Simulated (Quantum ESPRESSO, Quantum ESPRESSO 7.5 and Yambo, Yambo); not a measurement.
## GaN (F-43m): G0W0 on several meshes in Yambo

Wanted: mesh dependence of G0W0 for GaN (F-43m).

Main program and level: Quantum ESPRESSO 7.5 and Yambo 5.3.0; PBE and many-body steps on it, plane waves.

## Step 1: The structure

It takes space group F-43m (No. 216, cubic). The conventional cell has a = 4.507 Å, b = 4.507 Å, c = 4.507 Å, α = 90.00°, β = 90.00°, γ = 90.00°. Ga has 4 N at 1.95 Å nearest. Nearest to N lie 4 Ga at 1.95 Å. Farther neighbours and most contacts between anions are not listed.

Structure file:

```cif
data_structure
_symmetry_space_group_name_H-M 'P 1'
_symmetry_Int_Tables_number 1
_cell_length_a 3.1869
_cell_length_b 3.1869
_cell_length_c 3.1869
_cell_angle_alpha 60.000
_cell_angle_beta 60.000
_cell_angle_gamma 60.000
_cell_volume 22.89
loop_
_atom_site_label
_atom_site_type_symbol
_atom_site_fract_x
_atom_site_fract_y
_atom_site_fract_z
_atom_site_occupancy
Ga1 Ga 0.00000 0.00000 0.00000 1
N2 N 0.75000 0.75000 0.75000 1
```

The cell and positions are those that the Materials Project relaxed with its own functionals (PBE, PBE+U or r2SCAN), kept fixed. This is not the form that GaN usually takes at ambient conditions.

## Step 2: Empty states on the mesh, 6×6×6 mesh, 155 bands

This step: Quantum ESPRESSO 7.5; DFT, PBE, plane waves, norm-conserving pseudopotentials.

The sums over transitions need many empty states on a uniform mesh; this step solves for them.

Contents of pw.in:

```
&control
  calculation = 'nscf'
  prefix = 'x'
  outdir = 'o'
  pseudo_dir = 'pseudo'
/
&system
  ibrav = 0
  nat = 2
  ntyp = 2
  ecutwfc = 72.0
  nbnd = 155
  force_symmorphic = .true.
/
&electrons
  conv_thr = 1e-9
  electron_maxstep = 80
  diago_full_acc = .true.
  diago_thr_init = 5e-6
/
ATOMIC_SPECIES
  Ga 69.723 Ga.upf
  N 14.007 N.upf
CELL_PARAMETERS angstrom
  0.0000000000 2.2535006075 2.2535006075
  2.2535006075 0.0000000000 2.2535006075
  2.2535006075 2.2535006075 0.0000000000
ATOMIC_POSITIONS crystal
  Ga 0.0000000000 0.0000000000 0.0000000000
  N 0.7500000000 0.7500000000 0.7500000000
K_POINTS automatic
  6 6 6 0 0 0
```

The run is started by

```bash
$ OMP_NUM_THREADS=1 mpirun -n 4 pw.x -nk 4 -in pw.in > pw.out
```

Output:

```text
Program PWSCF v.7.5 starts

     This program is part of the open-source Quantum ESPRESSO suite
     for quantum simulation of materials; please cite
         "P. Giannozzi et al., J. Phys.:Condens. Matter 21 395502 (2009);
         "P. Giannozzi et al., J. Phys.:Condens. Matter 29 465901 (2017);
         "P. Giannozzi et al., J. Chem. Phys. 152 154105 (2020);
     in publications or presentations arising from this work. More details at

     Atomic positions and unit cell read from directory:
     o/x.save/

     Message from routine setup:
[...]
k = 0.2357 0.2357-0.2357 (  1609 PWs)   bands (ev):

[...]
116.8085 117.6579 118.7743 120.0137 120.0137 120.8259 123.4296 123.4692
     [... 8 further rows ...]
   183.6337 183.7844 185.2170 185.2170 185.8935 188.3633 190.1436 190.1436
   193.7708 195.2555 196.2810

          k =-0.3536-0.3536 0.3536 (  1568 PWs)   bands (ev):

     [... further k-points ...]

     highest occupied, lowest unoccupied level (ev):    10.5902   12.3489

     XML data file, pseudopotentials, collected wavefunctions

=------------------------------------------------------------------------------=
   JOB DONE.
=------------------------------------------------------------------------------=
```

Wall time 9.8 s (4 MPI ranks of Arm Neoverse V1, shared host); peak memory 0.27 GiB; 39 s of CPU time.

This step gave:

* gap: 1.759 eV
* k of the valence top: 0, 0, 0
* k of the conduction bottom: 0, 0, 0
* least direct gap: 1.759 eV
* k points computed: 16
* lowest point of the top converged band, above the valence top: 180.8681 eV

On this mesh the gap is 1.759 eV.

The density comes from a self-consistent run that is not shown.

## Step 3: Conversion and set-up

This step: Yambo 5.3.0; conversion and set-up on PBE, plane waves, norm-conserving pseudopotentials.

The states are converted to the many-body program's format and the q mesh is built.

The run is started by

```bash
$ (cd o/x.save; p2y > p2y.log; mv SAVE ../..); yambo > setup.log
```

Output:

```text
 Yambo, version 5.3.0

 [02] CORE Variables Setup
 =========================

  [02.01] Unit cells
  ==================

  Cell kind             :  FCC
  Atoms in the cell     :  Ga  N
  number of Ga atoms    :  1
  number of N  atoms    :  1

  List of atomic masses
  Mass of Ga    :  69.72300
  Mass of N     :  14.00700

  List of atomic coordinates    : [cc]
  Ga1       :  0.000000  0.000000  0.000000  order 1
  N1       :  6.387748  6.387748  6.387748  order 2

  Alat factors          :  4.258499  4.258499  4.258499 [a.u.]
  Direct lattice volume :  154.4542 [a.u.]
[...]
Q [ 1]         [rlu]:  0.000000  0.000000  0.000000
 Q [ 2]         [rlu]:  0.28534E-17  0.28534E-17  0.16667
 Q [ 3]         [rlu]:  0.57068E-17  0.57068E-17  0.33333
[...]
Q [ 8]         [rlu]: -0.21514E-16  0.16667     -0.33333
 Q [ 9]         [rlu]:  0.32371E-17  0.16667     -0.16667
 Q [10]         [rlu]: -0.57063E-17  0.33333      0.33333
     [... 4 further rows ...]
 Q [15]         [rlu]:  0.166667  0.333333 -0.333333
 Q [16]         [rlu]:  0.166667 -0.500000 -0.333333

  [03.01] X indexes
  =================

   [03.01.01] Sigma indexes
   ========================

 [06] Game Over & Game summary
```

## Step 4: 6×6×6

G0W0 replaces the xc potential by the self-energy, built once from these orbitals. Only a window of levels is corrected, while the sums run over the empty bands that the input names.

This step: G0W0 on PBE, plane waves, norm-conserving pseudopotentials.

Contents of gw2.in:

```
HF_and_locXC
gw0
dyson
ppa
em1d
rim_cut
RandQpts= 1000000
RandGvec= 1 RL
EXXRLvcs= 72 Ry
VXCRLvcs= 288 Ry
Chimod= "HARTREE"
% BndsRnXp
 1 | 68 |
%
NGsBlkXp= 10.5 Ry
% LongDrXp
 1 | 1 | 1 |
%
% GbndRnge
 1 | 68 |
%
DysSolver= "n"
ExtendOut
PPAPntXp= 27.21138 eV
% QPkrange
 1 | 1 | 8 | 11 |
%
```

The run is started by

```bash
$ OMP_NUM_THREADS=1 mpirun -n 4 yambo -F gw2.in -J gw2 -C gw2 > gw2.log
```

Output:

```text
 Yambo, version 5.3.0

 [02] CORE Variables Setup
 =========================

  [... cell, symmetries and grids as in the set-up ...]

  [02.05] Energies & Occupations
  ==============================

  [X] === General ===
  [X] Electronic Temperature                        :  0.000000  0.000000 [eV K]
  [X] Bosonic    Temperature                        :  0.000000  0.000000 [eV K]
  [X] Finite Temperature mode                       : no
  [X] El. density                                   :  0.78645E+24 [cm-3]
  [X] Fermi Level                                   :  10.59023 [eV]

  [X] === Gaps and Widths ===
  [X] Conduction Band Min                           :  1.758709 [eV]
  [X] Valence Band Max                              :  0.000000 [eV]
  [X] Filled Bands                                  :   9
  [X] Empty Bands                                   :   10  155
  [X] Direct Gap                                    :  1.758709 [eV]
  [X] Direct Gap localized at k                     :  1
  [X] Indirect Gap                                  :  1.758709 [eV]
  [X] Indirect Gap between kpts                     :  1  1
  [X] Last valence band width                       :  3.415581 [eV]
  [X] 1st conduction band width                     :  4.786272 [eV]

 [03] Transferred momenta grid and indexing
 ==========================================

 IBZ Q-points                                      :  16
 BZ  Q-points                                      :  216

 K/Q-points units:
 rlu = crystal or reduced units; cc = cartesian coordinates; iku = interal k-units

 Q [ 1]         [rlu]:  0.000000  0.000000  0.000000
 Q [ 2]         [rlu]:  0.28534E-17  0.28534E-17  0.16667
 Q [ 3]         [rlu]:  0.57068E-17  0.57068E-17  0.33333
 Q [ 4]         [rlu]: -0.21514E-16 -0.21514E-16 -0.50000
 Q [ 5]         [rlu]: -0.28532E-17  0.16667      0.16667
 Q [ 6]         [rlu]: -0.16186E-17  0.16667      0.33333
 Q [ 7]         [rlu]: -0.41609E-17  0.16667      0.50000
 Q [ 8]         [rlu]: -0.21514E-16  0.16667     -0.33333
 Q [ 9]         [rlu]:  0.32371E-17  0.16667     -0.16667
 Q [10]         [rlu]: -0.57063E-17  0.33333      0.33333
     [... 4 further rows ...]
 Q [15]         [rlu]:  0.166667  0.333333 -0.333333
 Q [16]         [rlu]:  0.166667 -0.500000 -0.333333

 [04] Coloumb potential Random Integration (RIM)
 ===============================================

  [04.01] RIM initialization
  ==========================

  * Diagonal components only detected *

  8 x (sBL volume)        :  0.059481 [a.u.]
  sBZ random points       :  1000000
  Points outside the sBZ  :   7996195
  RL volume               :  1.605979 [a.u.]
  Integrated volume       :  1.606744 [a.u.]

  [04.02] RIM integrals
  =====================

  Gamma point sphere radius             :  0.070807 [a.u.]
  Points outside the sphere             :   799659
  [Int_sBZ(q=0) 1/q^2]*(Vol_sBZ)^(-1/3) =:  7.764404
                                 should be <:  7.795600

  Summary of Coulomb integrals for non-metallic bands |Q|[au] RIM/Bare

  Q [1] 0.100000E-4 0.995998 * Q [2] 0.212962 1.064319
  Q [5] 0.245908 1.063520 * Q [9] 0.347766 1.026772
  Q [6] 0.407792 1.019084 * Q [3] 0.425925 1.016617
  Q [10] 0.491815 1.013507 * Q [8] 0.535943 1.011324
  Q [14] 0.549866 1.010344 * Q [7] 0.602348 1.008581
  Q [11] 0.638887 1.007858 * Q [4] 0.638887 1.008039
  Q [12] 0.695532 1.006949 * Q [15] 0.727405 1.006369
  Q [13] 0.737723 1.006174 * Q [16] 0.777628 1.005499

 [WARNING] [Xp] User bands 1-68 break level degeneracy

 [05] Dipoles
 ============

  [05.01] Setup: observables and procedures
  =========================================

 [06] Dynamic Dielectric Matrix (PPA)
 ====================================

 [WR./gw2//ndb.pp]---------------------------------------------------------------
  Brillouin Zone Q/K grids (IBZ/BZ)                :   16  216   16  216
  RL vectors                                       :  2109 [WF]
  Coulomb cutoff potential                         : none
  Electronic Temperature                           :  0.000000 [K]
  Bosonic    Temperature                           :  0.000000 [K]
  PPA    diel. fun.  energies                      : Perdew, Burke & Ernzerhof(X)+Perdew, Burke & Ernzerhof(C)
  wavefunctions                                    : Perdew, Burke & Ernzerhof(X)+Perdew, Burke & Ernzerhof(C)
  Global Gauge                                     : length
  X matrix size                                    :   89
  X band range                                     :    1   68
  X e/h energy range                               : -1.000000 -1.000000 [eV]
  X Time ordering                                  : R
  X Hxc Kernel                                     : HARTREE
  X Drude frequency                                :  0.000000  0.000000
  X poles                                          :  100.0000 [o/o]
  RL vectors in the sum                            :  2109
  [r,Vnl] included                                 : yes
  Field direction                                  :  0.577350E-5  0.577350E-5  0.577350E-5
  BZ energy Double Grid                            : no
  BZ energy DbGd points                            : 0
  BZ Q point size factor                           : -1.000000
  X Optical Averaged directions                    : none

 [07] Local Exchange-Correlation + Non-Local Fock
 ================================================

 [VXC] Plane waves :  12675
 [EXS] Plane waves :  1687

 QP @ state[ 1 ] K range:  1  1
 QP @ state[ 1 ] b range:   8  11

 [xc] Functional : Perdew, Burke & Ernzerhof(X)+Perdew, Burke & Ernzerhof(C)
 [xc] LIBXC used to calculate xc functional
  PP Number of Atomic Species                      :  2
  NLCC RL compoments                               :  12675
  PP Number of Atomic Species                      :  2
  NLCC RL compoments                               :  12675

 [xc] E_xc :  -11.71164 [Ha]
      E_xc :  -23.42327 [Ry]

  Local XC kind (lXC) : Perdew, Burke & Ernzerhof(X)+Perdew, Burke & Ernzerhof(C)
  Non-Local XC kind (nlXC) : Hartree-Fock

  Corrections @ K [1] :  [eV]
 <8|nlXC|8> = -21.19065 -0.29103E-16 <8|lXC|8> = -18.35590 -0.75527E-15
 <9|nlXC|9> = -21.19062  0.98428E-17 <9|lXC|9> = -18.35590  0.70806E-16
 <10|nlXC|10> = -10.05464  0.18812E-17 <10|lXC|10> = -13.89297 -0.18882E-15
 <11|nlXC|11> = -7.218003  0.74507E-18 <11|lXC|11> = -12.13462  0.18882E-15

 [08] Dyson equation: Newton solver
 ==================================

  [08.01] G0W0 (W PPA)
  ====================

  [  GW  ] Bands range     :    1   68
  [GW/PPA] G damping       :  0.100000 [eV]

  QP @ state[ 1 ] K range:  1  1
  QP @ state[ 1 ] b range:   8  11

   Sc/G bands                                       :    1   68
   Sc/G damping                                     :  0.100000 ev
   Sc bands terminator                              : no
   Sx RL components                                 :  1687

   QP @ state[ 1 ] K range                          :  1  1
   QP @ state[ 1 ] b range                          :   8  11
   GF energies kind                                 : Perdew, Burke & Ernzerhof(X)+Perdew, Burke & Ernzerhof(C)
   GF WF`s kind                                     : Perdew, Burke & Ernzerhof(X)+Perdew, Burke & Ernzerhof(C)
   Xs energies kind                                 : Perdew, Burke & Ernzerhof(X)+Perdew, Burke & Ernzerhof(C)
   Xs WF`s kind                                     : Perdew, Burke & Ernzerhof(X)+Perdew, Burke & Ernzerhof(C)

 [11] Game Over & Game summary
```

This step gave:

```yaml
g0w0_gap_on_the_points_computed: 2.029 eV
starting_gap_on_the_mesh: 1.759 eV
k_of_the_valence_top: 0, 0, 0
k_of_the_conduction_bottom: 0, 0, 0
least_direct_g0w0_gap_on_the_computed_points: 2.029 eV
z_at_the_valence_top: 0.7946
z_at_the_conduction_bottom: 0.8186
```

The gap on the mesh goes from 1.76 eV to 2.03 eV, a correction of +0.27 eV.

## Step 5: Empty states on the mesh, 4×4×4 mesh, 68 bands

This step: Quantum ESPRESSO 7.5; DFT, PBE, plane waves, norm-conserving pseudopotentials.

pw.in: that of step 2 with these lines changed.

```diff
@@ -11,3 +11,3 @@
   ecutwfc = 72.0
-  nbnd = 155
+  nbnd = 68
   force_symmorphic = .true.
@@ -31,2 +31,2 @@
 K_POINTS automatic
-  6 6 6 0 0 0
+  4 4 4 0 0 0
```

The run is started by

```bash
$ OMP_NUM_THREADS=1 mpirun -n 4 pw.x -nk 4 -in pw.in > pw.out
```

Output:

```text
[banner, memory and clock lines left out]
Program PWSCF v.7.5 starts

     Atomic positions and unit cell read from directory:
     o/x.save/

     Message from routine setup:
     using ibrav=0 with symmetry is DISCOURAGED, use correct ibrav instead

     G-vector sticks info

     bravais-lattice index     =            0
     lattice parameter (alat)  =       6.0224  a.u.
     unit-cell volume          =     154.4542 (a.u.)^3
     number of atoms/cell      =            2
     number of atomic types    =            2
     number of electrons       =        18.00
[...]
108.7060 108.7060 108.7060 115.9452

          k = 0.1768 0.1768-0.1768 (  1588 PWs)   bands (ev):

[...]
102.6404 105.0726 109.4219 109.4219

          k =-0.3536-0.3536 0.3536 (  1568 PWs)   bands (ev):

[...]
89.0828  89.0828  91.0178  92.9901  92.9901  93.4587  93.4587  93.4980
    97.8466 101.5041 101.5041 102.0781 102.0781 104.3083 105.4552 105.4552
   107.0887 107.1201 107.4736 107.4736

          k = 0.3536 0.0000 0.0000 (  1612 PWs)   bands (ev):

     [... further k-points ...]

     highest occupied, lowest unoccupied level (ev):    10.5902   12.3489

     XML data file, pseudopotentials, collected wavefunctions
```

The job ended after 2.3 s (4 MPI ranks; peak memory 0.21 GiB).

Numbers from this step:

* gap: 1.759 eV
* k of the valence top: 0, 0, 0
* k of the conduction bottom: 0, 0, 0
* least direct gap: 1.759 eV
* k points computed: 8
* lowest point of the top converged band, above the valence top: 94.5077 eV

On this mesh the gap is 1.759 eV.

## Step 6: Conversion and set-up

This step: Yambo 5.3.0; conversion and set-up on PBE, plane waves, norm-conserving pseudopotentials.

The run is started by

```bash
$ (cd o/x.save; p2y > p2y.log; mv SAVE ../..); yambo > setup.log
```

Output:

```text
 Yambo, version 5.3.0

 [02] CORE Variables Setup
 =========================

  [02.01] Unit cells
  ==================

  Cell kind             :  FCC
  Atoms in the cell     :  Ga  N
  number of Ga atoms    :  1
  number of N  atoms    :  1

  List of atomic masses
  Mass of Ga    :  69.72300
  Mass of N     :  14.00700

  List of atomic coordinates    : [cc]
  Ga1       :  0.000000  0.000000  0.000000  order 1
  N1       :  6.387748  6.387748  6.387748  order 2

  Alat factors          :  4.258499  4.258499  4.258499 [a.u.]
  Direct lattice volume :  154.4542 [a.u.]
[...]
==========================================

 IBZ Q-points                                      :   8
 BZ  Q-points                                      :   64

 K/Q-points units:
 rlu = crystal or reduced units; cc = cartesian coordinates; iku = interal k-units

 Q [1]          [rlu]:  0.000000  0.000000  0.000000
 Q [2]          [rlu]:  0.10757E-16  0.10757E-16  0.25000
 Q [3]          [rlu]: -0.21514E-16 -0.21514E-16 -0.50000
[...]
Q [7]          [rlu]:  0.46183E-16 -0.50000     -0.50000
 Q [8]          [rlu]:  0.250000 -0.500000 -0.250000

  [03.01] X indexes
  =================

   [03.01.01] Sigma indexes
   ========================

 [06] Game Over & Game summary
```

(Continued in part 2 of 2.)

[Paths, hosts, dates, memory and timing lines, banners, echoed tables and standing remarks are left out of the program output.]

[Logs are printed without paths, hosts, clocks, repeated set-up lines and the standing remarks that a program may print on its own settings, such as how far it seeks lower states.]

[Runs of the session that timed out or met a known fault of the program may be left out.]

[Hosts, paths, dates, database ids (printed as entryN), source tags and the programs' standing remarks are cut or masked in the printed files.]
